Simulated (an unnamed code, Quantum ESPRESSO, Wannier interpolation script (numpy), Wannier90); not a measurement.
# AgPd: Hall conductivities by two programs, part 2 of 2

The same cell of AgPd goes through two programs. Which numbers are robust?

unnamed code, and Quantum ESPRESSO with Wannier90; PBE, plane waves, spinors with spin–orbit coupling; Wannier interpolation.

So far, spin Hall conductivity: step 4 (sums over the zone) 906.

In doubt: a PseudoDojo file used here is known to give poor structures and forces (steps 8, 9), which bears on pressures, cells, forces and phonons.

**8. Wannier90**

Level of this step: PBE plane-wave DFT on spinors with spin-orbit coupling, PseudoDojo norm-conserving fully relativistic potentials; Wannier functions (Wannier90).

The subspace is chosen for smoothness across the zone with the frozen states kept; with no localisation steps the functions are the projections of the trial orbitals on that subspace.

w.win

```
num_wann = 36
num_bands = 74
exclude_bands = 1-16
dis_win_max = 58.73
dis_froz_max = 21.11
dis_num_iter = 100
dis_conv_tol = 1e-7
dis_mix_ratio = 0.8
num_iter = 0
conv_tol = 1e-6
conv_window = 4
num_print_cycles = 50
guiding_centres = true
spinors = true
spn_formatted = true
write_u_matrices = true
begin projections
f=0.000000,0.000000,0.500000:s;p;d
f=0.666667,0.333333,0.000000:s;p;d
end projections
begin unit_cell_cart
ang
 2.81408084 0.00000000 0.00000000
 -1.40704042 2.43706550 0.00000000
 0.00000000 0.00000000 4.67899081
end unit_cell_cart
begin atoms_frac
Ag 0.00000000 0.00000000 0.50000000
Pd 0.66666667 0.33333333 0.00000000
end atoms_frac
mp_grid = 6 6 3
begin kpoints
 0.0000000000 0.0000000000 0.0000000000
 0.0000000000 0.0000000000 0.3333333333
 0.0000000000 0.0000000000 0.6666666667
 ... (the rest of the uniform mesh)
end kpoints
```

Command:

```
$ OMP_NUM_THREADS=1 mpirun -n 2 wannier90.x w > wannier90.out
```

Log:

```text
[excerpt: banners, tables of k-points and intermediate centres left out]
                                    SYSTEM
                                    ------
                              Lattice Vectors (Ang)
                    a_1     2.814081   0.000000   0.000000
                    a_2    -1.407040   2.437066   0.000000
                    a_3     0.000000   0.000000   4.678991
                   Unit Cell Volume:      32.08898  (Ang^3)
                        Reciprocal-Space Vectors (Ang^-1)
                    b_1     2.232766   1.289088  -0.000000
[...]
 All done: wannier90 exiting
```

This step gave:

```
gauge-invariant spread : 26.07 Å²
diagonal spread        : 0.01273 Å²
off-diagonal spread    : 19.44 Å²
total spread           : 45.52 Å²
```

Interpolated by postw90 (geninterp) along a path through the zone, the model misses the run's bands near the Fermi energy by 21 meV r.m.s. (125 meV at most).

**9. Sums over the zone**

The same sums are made on Wannier90's model.

A script takes Wannier90's subspace and gauge as they are, with no iterations of its own, and reads the exact spin matrices. Pairs of states closer than 0.02 eV are damped in the spin and orbital sums (the key broadening serves the optics alone). Meshes are rounded to multiples of the Wannier mesh, and the results are averaged over the point group, which imposes its zeros and equalities. The key l_leaves_out drops the listed p shells from the orbital operator. 

berry.in

```
seed = w
model = wannier90
reduce_mesh = true
fermi_energy = 18.11032
temperature = 300
threads = 2
electrons = 21
meshes = 24 24 12  48 48 24  72 72 36
outer_window = 10.64 58.73
frozen_window = 10.64 21.11
l_leaves_out = 2 5  # p shells of the metals
broadening = 0.2
plane = -0.5 -0.0 -0.5  1 0 0  0 0 1
plane_points = 61
node_window = 0.2
node_mesh = 14
```

Command:

```
$ python berry.py berry.in
```

Log:

```text
Wannier interpolation of Berry-phase quantities

 bands 74, functions 36, k-points 108 (6 6 3), neighbours 8
 states in the outer window: 62 to 72; frozen: 20 to 24
 subspace: Omega_I = 26.0670 A^2 [...]; least singular value of the projections 1.85e-01; [...]; share on the trial orbitals 0.9946
 total spread 45.5156 A^2
   n      centre (A)                     spread (A^2)
   1    0.0000    0.0000    2.3395     1.8475
   2    0.0000    0.0000    2.3395     1.8475
   3    0.0000    0.0000    2.3395     1.9476
   4    0.0000    0.0000    2.3395     1.9476
   5    0.0000   -0.0291    2.3395     1.9435
   6    0.0000   -0.0291    2.3395     1.9435
[...]
sums are averaged over 24 operations of the point group (12 with time reversal)
 Fermi level of the model for 21 electrons at 300 K: 18.0511 eV (-59 meV from the typed one)
 model ready after 10 s

 anomalous Hall conductivity at the Fermi level (S/cm)
   mesh            T = 0: yz          zx          xy    |  T: yz          zx          xy       seconds   points summed
   24   24   12          0.0         0.0         0.0  |         0.0         0.0         0.0      10.7      6912
   48   48   24          0.0         0.0         0.0  |         0.0         0.0         0.0       8.2      5400
   72   72   36          0.0         0.0         0.0  |         0.0         0.0         0.0      21.5     14364
 mesh 24 24 12: spin Hall z:xy x:yz y:zx     658.7     488.3     594.6; orbital     151.1     -29.8     131.7; Nernst   0.000   0.000   0.000
 mesh 48 48 24: spin Hall z:xy x:yz y:zx     807.6     488.8     565.5; orbital      27.5     107.2      36.2; Nernst   0.000   0.000   0.000
 mesh 72 72 36: spin Hall z:xy x:yz y:zx     884.8     469.5     572.2; orbital      63.8      19.1      62.5; Nernst   0.000   0.000   0.000
 largest part removed by the averaging on the shifted mesh 24 24 12 (noise of model and mesh): ahc 7, shc 144, ohc 119

 at the Fermi level, T = 300 K: states below 21.000, density of states 1.090 /eV a cell
[...]
plasma energies xx yy zz (eV):    6.427    6.427    5.561
[...]
spin Hall conductivity ((hbar/e) S/cm); rows current, columns field
   x         0.0        0.0        0.0
             0.0        0.0      469.5
             0.0     -572.2        0.0
   y         0.0        0.0     -469.5
             0.0        0.0        0.0
           572.2        0.0        0.0
   z         0.0      884.8        0.0
          -884.8        0.0        0.0
             0.0        0.0        0.0
 orbital (atom-centred) Hall conductivity ((hbar/e) S/cm); rows current, columns field
   x         0.0        0.0        0.0
             0.0        0.0       19.1
             0.0      -62.5        0.0
   y         0.0        0.0      -19.1
             0.0        0.0        0.0
            62.5        0.0        0.0
   z         0.0       63.8        0.0
           -63.8        0.0        0.0
             0.0        0.0        0.0
[...]
curvature map on 61 x 61 points: largest |Omega| x y z (A^2)       31.2       55.1        1.1

 touching points of neighbouring bands within 0.2 eV: 27 found (5 s; the search isn't exhaustive)
    k (fractional)              lower band  E-EF (eV)  Chern number
   0.3127   0.0921   0.0000       21       0.093 line or unresolved
   0.0921   0.3127   0.0000       21       0.093 line or unresolved
  -0.4883   0.0000   0.0000       19       0.135 line or unresolved
   0.0000  -0.4883   0.0000       19       0.135 line or unresolved
   0.0686   0.4657   0.3212       19      -0.176 line or unresolved
   0.4657   0.0686   0.3212       19      -0.176 line or unresolved
   0.0000  -0.4845  -0.5000       19       0.137 line or unresolved
  -0.4845   0.0000   0.5000       19       0.137 line or unresolved
   0.0000  -0.4108  -0.2985       19      -0.112 line or unresolved
  -0.4108   0.0000  -0.2985       19      -0.112 line or unresolved
   0.4066   0.0000   0.4215       19      -0.088 line or unresolved
   0.0000   0.4066   0.4215       19      -0.088 line or unresolved
  -0.4657  -0.4657  -0.3212       19      -0.176 line or unresolved
  -0.4110   0.4110  -0.3276       19      -0.096 line or unresolved
   0.4110  -0.4110  -0.3276       19      -0.096 line or unresolved
  -0.4069   0.4069   0.4165       19      -0.087 line or unresolved
  -0.4657  -0.0686   0.3212       19      -0.176 line or unresolved
  -0.0686  -0.4657   0.3212       19      -0.176 line or unresolved
   0.4626  -0.4626   0.0000       19       0.096 line or unresolved
   0.4697  -0.4697   0.0000       19       0.111 line or unresolved
  -0.4697   0.4697   0.0000       19       0.111 line or unresolved
  -0.3473   0.3303  -0.4987       22       0.138 line or unresolved
   0.3303  -0.3473  -0.4987       22       0.138 line or unresolved
   0.0170  -0.3473  -0.4987       22       0.138 line or unresolved
  -0.3473   0.0170  -0.4987       22       0.138 line or unresolved
  -0.0170  -0.3303  -0.4987       22       0.138 line or unresolved
  -0.3303  -0.0170  -0.4987       22       0.138 line or unresolved

 done after 63 s
```

It took 63 s on 2 threads; peak memory 0.49 GiB.

Counting electrons on the dense mesh moves the Fermi energy by -59 meV from the typed one; the mesh and smearing of the self-consistent run and the miss of the model all enter. All sums of the script use the moved value.

The model follows the run's bands within 1.5 eV of the Fermi energy to 21 meV r.m.s. and 125 meV at worst, inside the 50 and 400 meV that were set as limits.

On the meshes from coarse to fine the spin Hall component z:xy at 300 K reads 659, 808 and 885 (hbar/e) S/cm. The last step changes it by about 9 %.

**10. Side by side**

Potentials: PAW in the unnamed code, norm-conserving in Quantum ESPRESSO. Cutoffs 450 and 952.4 eV, self-consistent meshes 9×9×5 and 12×12×6, smearing 0.05 and 0.05 eV.

```tsv
quantity	unnamed code	Quantum ESPRESSO
spin Hall conductivity ((hbar/e) S/cm)	906	885
miss along the path near the Fermi energy, r.m.s. (eV)	0.008655	0.0209
```

The runs together, line z:xy. The spin Hall conductivity, z:xy by shift of the Fermi energy, zero at the neutral filling; values in (hbar/e) S/cm:

```tsv
shift of the Fermi energy (eV)	unnamed code	Quantum ESPRESSO
-1.50	121	104
-1.40	97.8	114
-1.30	-76.1	-42.5
-1.20	-104	-70.9
-1.10	410	449
-1.00	695	760
-0.90	188	243
-0.80	30.3	78.4
-0.65	635	641
-0.55	741	726
-0.45	747	729
-0.35	718	713
-0.25	865	872
-0.15	1034	1044
-0.05	1063	1037
0.00	906	885
0.05	718	699
0.15	439	407
0.25	290	283
0.35	213	208
0.45	162	150
0.55	184	172
0.65	140	124
0.80	178	168
0.90	179	155
1.00	198	199
1.10	166	148
1.20	214	207
1.30	154	140
1.40	192	172
1.50	152	143
```

**11. A check by hand**

The volume an atom is 16.04 Å³, and its cube root, d = 2.52 Å, serves as a length scale. One conductance quantum over that length gives (e²/h)/d = 3.874×10⁻⁵ S / 2.52×10⁻⁸ cm = 1537 S/cm. The computed 885 (ħ/e) × S/cm is 0.58 of that. For a sample with a resistivity of 50 μΩ cm (σ = 2×10⁴ S/cm, a value assumed for the example) the spin Hall angle, θ = (2e/ħ) σ_s/σ, would be 2 × 885/20000 = 8.8 %; authors who leave out the factor 2 quote half of that.

**12. What came out**

| Item | Value |
| --- | --- |
| spin Hall conductivity, the unnamed code | 906 (hbar/e) S/cm |
| spin Hall conductivity, Quantum ESPRESSO | 885 (hbar/e) S/cm |

What this shows: The spin Hall conductivities, 906 and 885, differ by 2.3 % of the larger, which lies inside the last mesh step of the sums (77), so no difference between the programs is shown. Along the transition series the intrinsic spin Hall conductivity tends to be negative up to about seven s and d electrons an atom and positive beyond, following the sign of L·S. This crystal has 10, and its sign follows the trend. Over the scan the two curves (z:xy) lie furthest apart at a shift of -0.95 eV (466 against 542), which is 7.0 % of the larger curve's peak. Both models are summed by one script on like meshes, so this tests the states and the Wannier functions, not the sum. The spin operators differ too: projected for the unnamed code, exact for Quantum ESPRESSO. The orbital Hall values in the logs, -146 and 64, use the same shells but different trial orbitals. Only the intrinsic part is computed; wherever there are carriers, scattering adds side-jump and skew parts of either sign. The cell comes from a database of computed structures and need not be a phase that has been made.

[Logs and program files are shortened in this print: banners, set-up blocks, solver, clock and traceback lines can be left out without a mark of their own.]

[Logs are printed without paths, hosts, clocks, repeated set-up lines and the standing remarks that a program may print on its own settings, such as how far it seeks lower states.]

[Hosts, paths, dates, database ids (printed as entryN), source tags and the programs' standing remarks are cut or masked in the printed files.]

[Where a cell is said to come from a database of computed structures, the database is the Materials Project.]

[Lattice constants of own cells that a recipe calls measured were typed without a cited source.]

[This study's Quantum ESPRESSO runs used version 7.5.]
